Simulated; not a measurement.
Te3As2 (Kalgoorlieite), computed twice by G0W0.

```yaml
crystal:
  lattice:
    - [7.17865, -2.00995, 0.00000]
    - [7.17865, 2.00995, 0.00000]
    - [-0.88117, 0.00000, 9.85970]
  atoms:
    - { symbol: Te, position: [0.02890, 0.02890, 0.28680] }
    - { symbol: Te, position: [0.97110, 0.97110, 0.71320] }
    - { symbol: Te, position: [0.77770, 0.77770, 0.33900] }
    - { symbol: Te, position: [0.22230, 0.22230, 0.66100] }
    - { symbol: Te, position: [0.37440, 0.37440, 0.03550] }
    - { symbol: Te, position: [0.62560, 0.62560, 0.96450] }
    - { symbol: As, position: [0.20260, 0.20260, 0.14080] }
    - { symbol: As, position: [0.79740, 0.79740, 0.85920] }
    - { symbol: As, position: [0.61330, 0.61330, 0.44060] }
    - { symbol: As, position: [0.38670, 0.38670, 0.55940] }
```

The cell and positions come from the Crystallography Open Database and are kept as given unless a step says otherwise. Spin-orbit coupling is left out unless a run names it. PAW set soft_2, made with PBE.

The first (start LDA, 4×4×2 mesh, 1070 empty bands, screening to 140 eV; 1 × NVIDIA H100 80GB HBM3 (shared by 6 runs) with 3 threads of AMD EPYC 7R13 (Zen 3), shared host) gave, on its mesh: starting gap 0.48 eV, G0W0 gap 0.67 eV, RPA ε∞ (mean) 55.89, 5 min.

The second gave: starting gap 0.48 eV, G0W0 gap 0.67 eV, RPA ε∞ (mean) 55.89, 4.4 min.

What was changed in the input? Choose among start, files, mesh, bands and cutoff, frequency model or another key.

Changed: frequency model from contour deformation to plasmon pole. The starting gap stayed, which rules out the functional and points to the GW step. Other changes could give like numbers; this is the one that was made.

Limits: not at the basis limit; mesh may overstate the screening; no spin-orbit coupling; coarse k mesh.

[Paths, hosts, dates, memory and timing lines, banners, echoed tables and standing remarks are left out of the program output.]

[Logs are printed without paths, hosts, clocks, repeated set-up lines and the standing remarks that a program may print on its own settings, such as how far it seeks lower states.]

[Runs of the session that timed out or met a known fault of the program may be left out.]

[Cells called generated may have been cut or substituted from an entry of the Crystallography Open Database or the Materials Project.]

[Hosts, paths, dates, database ids (printed as entryN), source tags and the programs' standing remarks are cut or masked in the printed files.]
